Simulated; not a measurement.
Wanted: an absorber whose onset lies between 1.0 and 1.6 eV, as computed with an electronic-structure code, LDA, independent particles, without spin-orbit coupling.

Which candidate fits best?
A. SiO2 (P3_121)
B. ZnGeP2 (I-42d)
C. As2Pt (Pa-3)
D. Cs2TiF6 (P-3m1)
E. CdI2 (P-3m1)

B. ZnGeP2: onset 1.45 eV, n(1550 nm) = 3.71, ε∞ 12.97/13.38; As2Pt: onset 0.99 eV, n(1550 nm) = 5.75, ε∞ 27.22; SiO2: onset 7.10 eV, n(1550 nm) = 1.62, ε∞ 2.62/2.64; CdI2: onset 2.45 eV, n(1550 nm) = 2.57, ε∞ 6.47/6.29; Cs2TiF6: onset 5.14 eV, n(1550 nm) = 1.69, ε∞ 2.84/2.76. Onset means α over 10⁴ cm⁻¹ along the first axis, or the direct gap if that lies higher, at a semilocal gap, which is as a rule too small; an indirect gap lets a real crystal absorb weakly lower down.

Wall times in the study that this comes from, which may hold more runs than are used here (cutoff 420 eV), on shared hosts:

| run | level | formula | atoms | k-mesh | dense mesh | hardware | wall time |
| --- | --- | --- | --- | --- | --- | --- | --- |
| SCF and bands | PBE | As2Pt | 12 | 4×4×4 | – | 8 threads of Arm Neoverse V1 | 7.8 s |
| SCF and optical response | LDA | As2Pt | 12 | 4×4×4 | 4×4×4 | 8 threads of Arm Neoverse V1 | 86 s |
| SCF and bands | PBE | SiO2 | 9 | 5×5×4 | – | 4 threads of Arm Neoverse V1 | 5.8 s |
| SCF and optical response | LDA | SiO2 | 9 | 5×5×4 | 6×6×4 | 4 threads of Arm Neoverse V1 | 46 s |
| SCF and bands | PBE | CdI2 | 3 | 6×6×4 | – | 4 threads of Arm Neoverse V1 | 5.6 s |
| SCF and optical response | LDA | CdI2 | 3 | 6×6×4 | 9×9×4 | 4 threads of Arm Neoverse V1 | 90 s |
| SCF and bands | PBE | Cs2TiF6 | 9 | 4×4×5 | – | 4 threads of Intel Xeon 6975P-C (Granite Rapids) | 2.6 s |
| SCF and optical response | LDA | Cs2TiF6 | 9 | 4×4×5 | 6×6×4 | 4 threads of Intel Xeon 6975P-C (Granite Rapids) | 38 s |
| SCF and bands | PBE | ZnGeP2 | 8 | 6×6×6 | – | 4 threads of Arm Neoverse V1 | 15 s |
| SCF and optical response | LDA | ZnGeP2 | 8 | 6×6×6 | 6×6×6 | 4 threads of Arm Neoverse V1 | 1.9 min |
